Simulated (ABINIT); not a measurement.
# MgO (P6_3mc): a self-consistent loop beyond G0W0, cycle by cycle, part 3 of 4

Wanted: G0W0 and self-consistent gaps of MgO (P6_3mc), with the cost of the cycles.

ABINIT 10.8.3; LDA and many-body steps on it, plane waves. Known limits of the many-body steps: not at the basis limit; coarse k mesh.

So far. Step 11 (QSGW, cycle 3): Against the cycle before, the gap moves by +0.252 eV.

## 14. QSGW, cycle 4

This step: QSGW on LDA, plane waves, norm-conserving pseudopotentials.

Contents of run.abi:

```
acell 3*1.0 Angstrom
rprim 
  3.307786986490 0.000000000027 0.000000000000
  -1.653893493269 2.864627560595 0.000000000000
  0.000000000000 0.000000000000 4.982881670000
ntypat 2
znucl 12 8
natom 4
typat 1 1 2 2
xred 
  0.333333333333 0.666666666667 0.002159740000
  0.666666666667 0.333333333333 0.502159740000
  0.333333333333 0.666666666667 0.402440260000
  0.666666666667 0.333333333333 0.902440260000
pp_dirpath "pseudos"
pseudos "Mg.upf, O.upf"
ecut 38
ngkpt 3 3 2
nshiftk 1
shiftk 0 0 0
kptopt 1
chksymbreak 0
istwfk *1
occopt 1
irdwfk 1
optdriver 4
nband 156
gwcalctyp 28
ecutsigx 38
symsigma 0
nkptgw 6
kptgw 
  0.0000000000 0.0000000000 0.0000000000
  0.3333333333 0.0000000000 0.0000000000
  0.3333333333 0.3333333333 0.0000000000
  0.0000000000 0.0000000000 0.5000000000
  0.3333333333 0.0000000000 0.5000000000
  0.3333333333 0.3333333333 0.5000000000
bdgw 
  11 34
  11 34
  11 34
  11 34
  11 34
  11 34
ecuteps 8.3
irdscr 1
ppmodel 1
irdqps 1
rhoqpmix 0.3
indata_prefix "in"
outdata_prefix "out"
tmpdata_prefix "tmp"
```

Command:

```
$ OMP_NUM_THREADS=1 mpirun -n 4 abinit run.abi > log
```

Output:

```text
.Version 10.8.3 of ABINIT. v10.8.2 released Aug 2026.

 Symmetries : space group P6_3 m c (#186); Bravais hP (primitive hexag.)
[... echo of the input left out ...]
== DATASET  1 ==================================================================
-   mpi_nproc: 4, omp_nthreads: 1 (-1 if OMP is not activated)

--- !DatasetInfo
iteration_state: {dtset: 1, }
dimensions: {natom: 4, nkpt: 6, mband: 156, nsppol: 1, nspinor: 1, nspden: 1, mpw: 3588, }
cutoff_energies: {ecut:  38.0, pawecutdg:  -1.0, }
[...]
.  kptgw no:  4; Maximum DeltaE = (   0.052  -0.000) for band index: 17
.  kptgw no:  5; Maximum DeltaE = (   0.049  -0.000) for band index: 23
.  kptgw no:  6; Maximum DeltaE = (   0.049  -0.001) for band index: 19

== END DATASET(S) ==============================================================
================================================================================

 -outvars: echo values of variables after computation  --------
           etotal      0.0000000000E+00
            nband         156
             nkpt           6
          spgroup         186
 [... the other variables as echoed above ...]

 Calculation completed.
```

It took 4 min on 4 MPI ranks of Arm Neoverse V1, shared host; peak memory 1.2 GiB.

This step gave:

```yaml
quasiparticle_gap_on_the_mesh: 7.145 eV
gap_of_the_density_functional_on_the_mesh: 3.379 eV
k_of_the_valence_top: 0, 0, 0
k_of_the_conduction_bottom: 0, 0, 0
least_direct_quasiparticle_gap_on_the_computed_points: 7.145 eV
```

Against the cycle before, the gap moves by +0.045 eV.

## 15. Screening, 3×3×2 mesh, 156 bands, screening to 225.9 eV

This step: RPA screening on LDA, plane waves, norm-conserving pseudopotentials.

Contents of run.abi:

```
acell 3*1.0 Angstrom
rprim 
  3.307786986490 0.000000000027 0.000000000000
  -1.653893493269 2.864627560595 0.000000000000
  0.000000000000 0.000000000000 4.982881670000
ntypat 2
znucl 12 8
natom 4
typat 1 1 2 2
xred 
  0.333333333333 0.666666666667 0.002159740000
  0.666666666667 0.333333333333 0.502159740000
  0.333333333333 0.666666666667 0.402440260000
  0.666666666667 0.333333333333 0.902440260000
pp_dirpath "pseudos"
pseudos "Mg.upf, O.upf"
ecut 38
ngkpt 3 3 2
nshiftk 1
shiftk 0 0 0
kptopt 1
chksymbreak 0
istwfk *1
occopt 1
irdwfk 1
optdriver 3
nband 156
ecuteps 8.3
inclvkb 2
awtr 1
symchi 1
gwcalctyp 28
mbpt_sciss 4.095 eV
nqptdm 1
qptdm 
  0 0 0
indata_prefix "in"
outdata_prefix "out"
tmpdata_prefix "tmp"
```

Output:

```text
.Version 10.8.3 of ABINIT. v10.8.2 released Aug 2026.

 Symmetries : space group P6_3 m c (#186); Bravais hP (primitive hexag.)
[... echo of the input left out ...]
== DATASET  1 ==================================================================
-   mpi_nproc: 4, omp_nthreads: 1 (-1 if OMP is not activated)

--- !DatasetInfo
iteration_state: {dtset: 1, }
dimensions: {natom: 4, nkpt: 6, mband: 156, nsppol: 1, nspinor: 1, nspden: 1, mpw: 3588, }
cutoff_energies: {ecut:  38.0, pawecutdg:  -1.0, }
[...]
[... chi0 elements left out ...]
 For q-point:  0.000010 0.000020 0.000030
  dielectric constant =   2.4823
  dielectric constant without local fields =   2.6357

  Average fulfillment of the sum rule on Im[epsilon] for q-point    1 :     71.51  [%]
[... wings left out ...]
== END DATASET(S) ==============================================================
================================================================================

 -outvars: echo values of variables after computation  --------
           etotal      0.0000000000E+00
            nband         156
             nkpt           6
          spgroup         186
 [... the other variables as echoed above ...]

 Calculation completed.
```

Wall time 9.8 s (4 MPI ranks); peak memory 0.81 GiB; 39 s of CPU time.

This step gave:

```
ε∞ with local fields, on this mesh, along the program's q direction : 2.482
the same without local fields                                       : 2.636
plasma frequency                                                    : 30.57 eV
plane waves in the screening matrix                                 : 367
```

This screening uses the functional's bands under a rigid shift, the mean opening of the cycle before.

## 16. Screening, 3×3×2 mesh, 156 bands, screening to 225.9 eV

This step: RPA screening on LDA from quasiparticle energies and orbitals, plane waves, norm-conserving pseudopotentials.

Changes to run.abi since step 15:

```diff
@@ -31,7 +31,11 @@
 symchi 1
+irdqps 1
 gwcalctyp 28
-mbpt_sciss 4.095 eV
-nqptdm 1
+nqptdm 5
 qptdm 
-  0 0 0
+  0.3333333333 0.0000000000 0.0000000000
+  0.3333333333 0.3333333333 0.0000000000
+  0.0000000000 0.0000000000 0.5000000000
+  0.3333333333 0.0000000000 0.5000000000
+  0.3333333333 0.3333333333 0.5000000000
 indata_prefix "in"
```

Contents of mrgscr.stdin:

```
2
merged
q0_SCR
out_SCR
1
```

Command:

```
$ OMP_NUM_THREADS=1 mpirun -n 4 abinit run.abi > log; mrgscr < mrgscr.stdin
```

Output:

```text
.Version 10.8.3 of ABINIT. v10.8.2 released Aug 2026.

 Symmetries : space group P6_3 m c (#186); Bravais hP (primitive hexag.)
[... echo of the input left out ...]
== DATASET  1 ==================================================================
-   mpi_nproc: 4, omp_nthreads: 1 (-1 if OMP is not activated)

--- !DatasetInfo
iteration_state: {dtset: 1, }
dimensions: {natom: 4, nkpt: 6, mband: 156, nsppol: 1, nspinor: 1, nspden: 1, mpw: 3588, }
cutoff_energies: {ecut:  38.0, pawecutdg:  -1.0, }
[...]
q-point number  1        q = ( 0.333333, 0.000000, 0.000000) [r.l.u.]
--------------------------------------------------------------------------------
[... chi0 elements left out ...]
  Average fulfillment of the sum rule on Im[epsilon] for q-point    2 :     75.91  [%]

--------------------------------------------------------------------------------
  q-point number  2        q = ( 0.333333, 0.333333, 0.000000) [r.l.u.]
--------------------------------------------------------------------------------
[... chi0 elements left out ...]
  Average fulfillment of the sum rule on Im[epsilon] for q-point    3 :     73.00  [%]

 [... 3 further q-points ...]
```

Wall time 24 s (4 MPI ranks); peak memory 0.76 GiB.

This step gave:

| Item | Value |
| --- | --- |
| plasma frequency | 30.57 eV |
| plane waves in the screening matrix | 367 |

This screening reads the quasiparticle levels of the cycle before.

## 17. QSGW, cycle 5

This step: QSGW on LDA, plane waves, norm-conserving pseudopotentials.

Changes to run.abi since step 16:

```diff
@@ -25,12 +25,10 @@
 irdwfk 1
-optdriver 3
+optdriver 4
 nband 156
-ecuteps 8.3
-inclvkb 2
-awtr 1
-symchi 1
-irdqps 1
 gwcalctyp 28
-nqptdm 5
-qptdm 
+ecutsigx 38
+symsigma 0
+nkptgw 6
+kptgw 
+  0.0000000000 0.0000000000 0.0000000000
   0.3333333333 0.0000000000 0.0000000000
@@ -40,2 +38,14 @@
   0.3333333333 0.3333333333 0.5000000000
+bdgw 
+  11 34
+  11 34
+  11 34
+  11 34
+  11 34
+  11 34
+ecuteps 8.3
+irdscr 1
+ppmodel 1
+irdqps 1
+rhoqpmix 0.3
 indata_prefix "in"
```

Command:

```
$ OMP_NUM_THREADS=1 mpirun -n 4 abinit run.abi > log
```

Output:

```text
.Version 10.8.3 of ABINIT. v10.8.2 released Aug 2026.

 Symmetries : space group P6_3 m c (#186); Bravais hP (primitive hexag.)
[... echo of the input left out ...]
== DATASET  1 ==================================================================
-   mpi_nproc: 4, omp_nthreads: 1 (-1 if OMP is not activated)

--- !DatasetInfo
iteration_state: {dtset: 1, }
dimensions: {natom: 4, nkpt: 6, mband: 156, nsppol: 1, nspinor: 1, nspden: 1, mpw: 3588, }
cutoff_energies: {ecut:  38.0, pawecutdg:  -1.0, }
[...]
.  kptgw no:  4; Maximum DeltaE = (   0.007   0.017) for band index:  6
.  kptgw no:  5; Maximum DeltaE = (   0.007  -0.001) for band index:  3
.  kptgw no:  6; Maximum DeltaE = (   0.004  -0.016) for band index:  5

== END DATASET(S) ==============================================================
================================================================================

 -outvars: echo values of variables after computation  --------
           etotal      0.0000000000E+00
            nband         156
             nkpt           6
          spgroup         186
 [... the other variables as echoed above ...]

 Calculation completed.
```

It took 4.1 min on 4 MPI ranks; peak memory 1.2 GiB.

This step gave:

| Quantity | Value |
| --- | --- |
| quasiparticle gap on the mesh | 7.111 eV |
| gap of the density functional on the mesh | 3.379 eV |
| k of the valence top | 0, 0, 0 |
| k of the conduction bottom | 0, 0, 0 |
| least direct quasiparticle gap on the computed points | 7.111 eV |

Against the cycle before, the gap moves by −0.034 eV.

## 18. Screening, 3×3×2 mesh, 156 bands, screening to 225.9 eV

This step: RPA screening on LDA, plane waves, norm-conserving pseudopotentials.

Contents of run.abi:

```
acell 3*1.0 Angstrom
rprim 
  3.307786986490 0.000000000027 0.000000000000
  -1.653893493269 2.864627560595 0.000000000000
  0.000000000000 0.000000000000 4.982881670000
ntypat 2
znucl 12 8
natom 4
typat 1 1 2 2
xred 
  0.333333333333 0.666666666667 0.002159740000
  0.666666666667 0.333333333333 0.502159740000
  0.333333333333 0.666666666667 0.402440260000
  0.666666666667 0.333333333333 0.902440260000
pp_dirpath "pseudos"
pseudos "Mg.upf, O.upf"
ecut 38
ngkpt 3 3 2
nshiftk 1
shiftk 0 0 0
kptopt 1
chksymbreak 0
istwfk *1
occopt 1
irdwfk 1
optdriver 3
nband 156
ecuteps 8.3
inclvkb 2
awtr 1
symchi 1
gwcalctyp 28
mbpt_sciss 4.065 eV
nqptdm 1
qptdm 
  0 0 0
indata_prefix "in"
outdata_prefix "out"
tmpdata_prefix "tmp"
```

Output:

```text
.Version 10.8.3 of ABINIT. v10.8.2 released Aug 2026.

 Symmetries : space group P6_3 m c (#186); Bravais hP (primitive hexag.)
[... echo of the input left out ...]
== DATASET  1 ==================================================================
-   mpi_nproc: 4, omp_nthreads: 1 (-1 if OMP is not activated)

--- !DatasetInfo
iteration_state: {dtset: 1, }
dimensions: {natom: 4, nkpt: 6, mband: 156, nsppol: 1, nspinor: 1, nspden: 1, mpw: 3588, }
cutoff_energies: {ecut:  38.0, pawecutdg:  -1.0, }
[...]
[... chi0 elements left out ...]
 For q-point:  0.000010 0.000020 0.000030
  dielectric constant =   2.4855
  dielectric constant without local fields =   2.6393

  Average fulfillment of the sum rule on Im[epsilon] for q-point    1 :     71.47  [%]
[... wings left out ...]
== END DATASET(S) ==============================================================
================================================================================

 -outvars: echo values of variables after computation  --------
           etotal      0.0000000000E+00
            nband         156
             nkpt           6
          spgroup         186
 [... the other variables as echoed above ...]

 Calculation completed.
```

It took 9.1 s on 4 MPI ranks; peak memory 0.66 GiB.

This step gave:

* ε∞ with local fields, on this mesh, along the program's q direction: 2.486
* the same without local fields: 2.639
* plasma frequency: 30.57 eV
* plane waves in the screening matrix: 367

This screening uses the functional's bands under a rigid shift, the mean opening of the cycle before.

## 19. Screening, 3×3×2 mesh, 156 bands, screening to 225.9 eV

This step: RPA screening on LDA from quasiparticle energies and orbitals, plane waves, norm-conserving pseudopotentials.

Changes to run.abi since step 18:

```diff
@@ -31,7 +31,11 @@
 symchi 1
+irdqps 1
 gwcalctyp 28
-mbpt_sciss 4.065 eV
-nqptdm 1
+nqptdm 5
 qptdm 
-  0 0 0
+  0.3333333333 0.0000000000 0.0000000000
+  0.3333333333 0.3333333333 0.0000000000
+  0.0000000000 0.0000000000 0.5000000000
+  0.3333333333 0.0000000000 0.5000000000
+  0.3333333333 0.3333333333 0.5000000000
 indata_prefix "in"
```

mrgscr.stdin is that of step 16.

Command:

```
$ OMP_NUM_THREADS=1 mpirun -n 4 abinit run.abi > log; mrgscr < mrgscr.stdin
```

Output:

```text
.Version 10.8.3 of ABINIT. v10.8.2 released Aug 2026.

 Symmetries : space group P6_3 m c (#186); Bravais hP (primitive hexag.)
[... echo of the input left out ...]
== DATASET  1 ==================================================================
-   mpi_nproc: 4, omp_nthreads: 1 (-1 if OMP is not activated)

--- !DatasetInfo
iteration_state: {dtset: 1, }
dimensions: {natom: 4, nkpt: 6, mband: 156, nsppol: 1, nspinor: 1, nspden: 1, mpw: 3588, }
cutoff_energies: {ecut:  38.0, pawecutdg:  -1.0, }
[...]
q-point number  1        q = ( 0.333333, 0.000000, 0.000000) [r.l.u.]
--------------------------------------------------------------------------------
[... chi0 elements left out ...]
  Average fulfillment of the sum rule on Im[epsilon] for q-point    2 :     75.92  [%]

--------------------------------------------------------------------------------
  q-point number  2        q = ( 0.333333, 0.333333, 0.000000) [r.l.u.]
--------------------------------------------------------------------------------
[... chi0 elements left out ...]
  Average fulfillment of the sum rule on Im[epsilon] for q-point    3 :     73.02  [%]

 [... 3 further q-points ...]
```

Wall time 22 s (4 MPI ranks); peak memory 0.76 GiB.

Numbers from this step:

```
plasma frequency                    : 30.57 eV
plane waves in the screening matrix : 367
```

This screening reads the quasiparticle levels of the cycle before.

## 20. QSGW, cycle 6

This step: QSGW on LDA, plane waves, norm-conserving pseudopotentials.

Changes to run.abi since step 19:

```diff
@@ -25,12 +25,10 @@
 irdwfk 1
-optdriver 3
+optdriver 4
 nband 156
-ecuteps 8.3
-inclvkb 2
-awtr 1
-symchi 1
-irdqps 1
 gwcalctyp 28
-nqptdm 5
-qptdm 
+ecutsigx 38
+symsigma 0
+nkptgw 6
+kptgw 
+  0.0000000000 0.0000000000 0.0000000000
   0.3333333333 0.0000000000 0.0000000000
@@ -40,2 +38,14 @@
   0.3333333333 0.3333333333 0.5000000000
+bdgw 
+  11 34
+  11 34
+  11 34
+  11 34
+  11 34
+  11 34
+ecuteps 8.3
+irdscr 1
+ppmodel 1
+irdqps 1
+rhoqpmix 0.3
 indata_prefix "in"
```

Command:

```
$ OMP_NUM_THREADS=1 mpirun -n 4 abinit run.abi > log
```

Output:

```text
.Version 10.8.3 of ABINIT. v10.8.2 released Aug 2026.

 Symmetries : space group P6_3 m c (#186); Bravais hP (primitive hexag.)
[... echo of the input left out ...]
== DATASET  1 ==================================================================
-   mpi_nproc: 4, omp_nthreads: 1 (-1 if OMP is not activated)

--- !DatasetInfo
iteration_state: {dtset: 1, }
dimensions: {natom: 4, nkpt: 6, mband: 156, nsppol: 1, nspinor: 1, nspden: 1, mpw: 3588, }
cutoff_energies: {ecut:  38.0, pawecutdg:  -1.0, }
[...]
.  kptgw no:  4; Maximum DeltaE = (  -0.013  -0.003) for band index:  4
.  kptgw no:  5; Maximum DeltaE = (  -0.011  -0.001) for band index:  5
.  kptgw no:  6; Maximum DeltaE = (  -0.004   0.000) for band index: 22

== END DATASET(S) ==============================================================
================================================================================

 -outvars: echo values of variables after computation  --------
           etotal      0.0000000000E+00
            nband         156
             nkpt           6
          spgroup         186
 [... the other variables as echoed above ...]

 Calculation completed.
```

It took 4.2 min on 4 MPI ranks; peak memory 1.2 GiB.

Numbers from this step:

```
quasiparticle gap on the mesh                         : 7.068 eV
gap of the density functional on the mesh             : 3.379 eV
k of the valence top                                  : 0, 0, 0
k of the conduction bottom                            : 0, 0, 0
least direct quasiparticle gap on the computed points : 7.068 eV
```

Against the cycle before, the gap moves by −0.043 eV.

## 21. Screening, 3×3×2 mesh, 156 bands, screening to 225.9 eV

This step: RPA screening on LDA, plane waves, norm-conserving pseudopotentials.

Contents of run.abi:

```
acell 3*1.0 Angstrom
rprim 
  3.307786986490 0.000000000027 0.000000000000
  -1.653893493269 2.864627560595 0.000000000000
  0.000000000000 0.000000000000 4.982881670000
ntypat 2
znucl 12 8
natom 4
typat 1 1 2 2
xred 
  0.333333333333 0.666666666667 0.002159740000
  0.666666666667 0.333333333333 0.502159740000
  0.333333333333 0.666666666667 0.402440260000
  0.666666666667 0.333333333333 0.902440260000
pp_dirpath "pseudos"
pseudos "Mg.upf, O.upf"
ecut 38
ngkpt 3 3 2
nshiftk 1
shiftk 0 0 0
kptopt 1
chksymbreak 0
istwfk *1
occopt 1
irdwfk 1
optdriver 3
nband 156
ecuteps 8.3
inclvkb 2
awtr 1
symchi 1
gwcalctyp 28
mbpt_sciss 4.027 eV
nqptdm 1
qptdm 
  0 0 0
indata_prefix "in"
outdata_prefix "out"
tmpdata_prefix "tmp"
```

Output:

```text
.Version 10.8.3 of ABINIT. v10.8.2 released Aug 2026.

 Symmetries : space group P6_3 m c (#186); Bravais hP (primitive hexag.)
[... echo of the input left out ...]
== DATASET  1 ==================================================================
-   mpi_nproc: 4, omp_nthreads: 1 (-1 if OMP is not activated)

--- !DatasetInfo
iteration_state: {dtset: 1, }
dimensions: {natom: 4, nkpt: 6, mband: 156, nsppol: 1, nspinor: 1, nspden: 1, mpw: 3588, }
cutoff_energies: {ecut:  38.0, pawecutdg:  -1.0, }
[...]
[... chi0 elements left out ...]
 For q-point:  0.000010 0.000020 0.000030
  dielectric constant =   2.4895
  dielectric constant without local fields =   2.6439

  Average fulfillment of the sum rule on Im[epsilon] for q-point    1 :     71.42  [%]
[... wings left out ...]
== END DATASET(S) ==============================================================
================================================================================

 -outvars: echo values of variables after computation  --------
           etotal      0.0000000000E+00
            nband         156
             nkpt           6
          spgroup         186
 [... the other variables as echoed above ...]

 Calculation completed.
```

The job ended after 8.9 s (4 MPI ranks; peak memory 0.67 GiB; 35 s of CPU time).

This step gave:

```yaml
eps_infinity_with_local_fields_on_this_mesh_along_the_program_s_q_direction: 2.490
the_same_without_local_fields: 2.644
plasma_frequency: 30.57 eV
plane_waves_in_the_screening_matrix: 367
```

This screening uses the functional's bands under a rigid shift, the mean opening of the cycle before.

## 22. Screening, 3×3×2 mesh, 156 bands, screening to 225.9 eV

This step: RPA screening on LDA from quasiparticle energies and orbitals, plane waves, norm-conserving pseudopotentials.

Changes to run.abi since step 21:

```diff
@@ -31,7 +31,11 @@
 symchi 1
+irdqps 1
 gwcalctyp 28
-mbpt_sciss 4.027 eV
-nqptdm 1
+nqptdm 5
 qptdm 
-  0 0 0
+  0.3333333333 0.0000000000 0.0000000000
+  0.3333333333 0.3333333333 0.0000000000
+  0.0000000000 0.0000000000 0.5000000000
+  0.3333333333 0.0000000000 0.5000000000
+  0.3333333333 0.3333333333 0.5000000000
 indata_prefix "in"
```

mrgscr.stdin is that of step 19.

Command:

```
$ OMP_NUM_THREADS=1 mpirun -n 4 abinit run.abi > log; mrgscr < mrgscr.stdin
```

Output:

```text
.Version 10.8.3 of ABINIT. v10.8.2 released Aug 2026.

 Symmetries : space group P6_3 m c (#186); Bravais hP (primitive hexag.)
[... echo of the input left out ...]
== DATASET  1 ==================================================================
-   mpi_nproc: 4, omp_nthreads: 1 (-1 if OMP is not activated)

--- !DatasetInfo
iteration_state: {dtset: 1, }
dimensions: {natom: 4, nkpt: 6, mband: 156, nsppol: 1, nspinor: 1, nspden: 1, mpw: 3588, }
cutoff_energies: {ecut:  38.0, pawecutdg:  -1.0, }
[...]
q-point number  1        q = ( 0.333333, 0.000000, 0.000000) [r.l.u.]
--------------------------------------------------------------------------------
[... chi0 elements left out ...]
  Average fulfillment of the sum rule on Im[epsilon] for q-point    2 :     75.93  [%]

--------------------------------------------------------------------------------
  q-point number  2        q = ( 0.333333, 0.333333, 0.000000) [r.l.u.]
--------------------------------------------------------------------------------
[... chi0 elements left out ...]
  Average fulfillment of the sum rule on Im[epsilon] for q-point    3 :     73.02  [%]

 [... 3 further q-points ...]
```

The job ended after 20 s (4 MPI ranks; peak memory 0.76 GiB).

This step gave:

- plasma frequency: 30.57 eV
- plane waves in the screening matrix: 367

This screening reads the quasiparticle levels of the cycle before.

(Part 3 of 4 ends here.)

[Paths, hosts, dates, memory and timing lines, banners, echoed tables and standing remarks are left out of the program output.]

[Logs are printed without paths, hosts, clocks, repeated set-up lines and the standing remarks that a program may print on its own settings, such as how far it seeks lower states.]

[Runs of the session that timed out or met a known fault of the program may be left out.]

[Hosts, paths, dates, database ids (printed as entryN), source tags and the programs' standing remarks are cut or masked in the printed files.]

[G0W0 gaps are taken among the corrected bands and points alone; a level outside them can change the order at an edge.]

[Where the unnamed code stands beside ABINIT at settings called matched, ABINIT's density can come from a denser mesh and the files from another edition; pairs whose starting gaps differed by over 0.03 eV were left out, so agreement reads better than it is.]
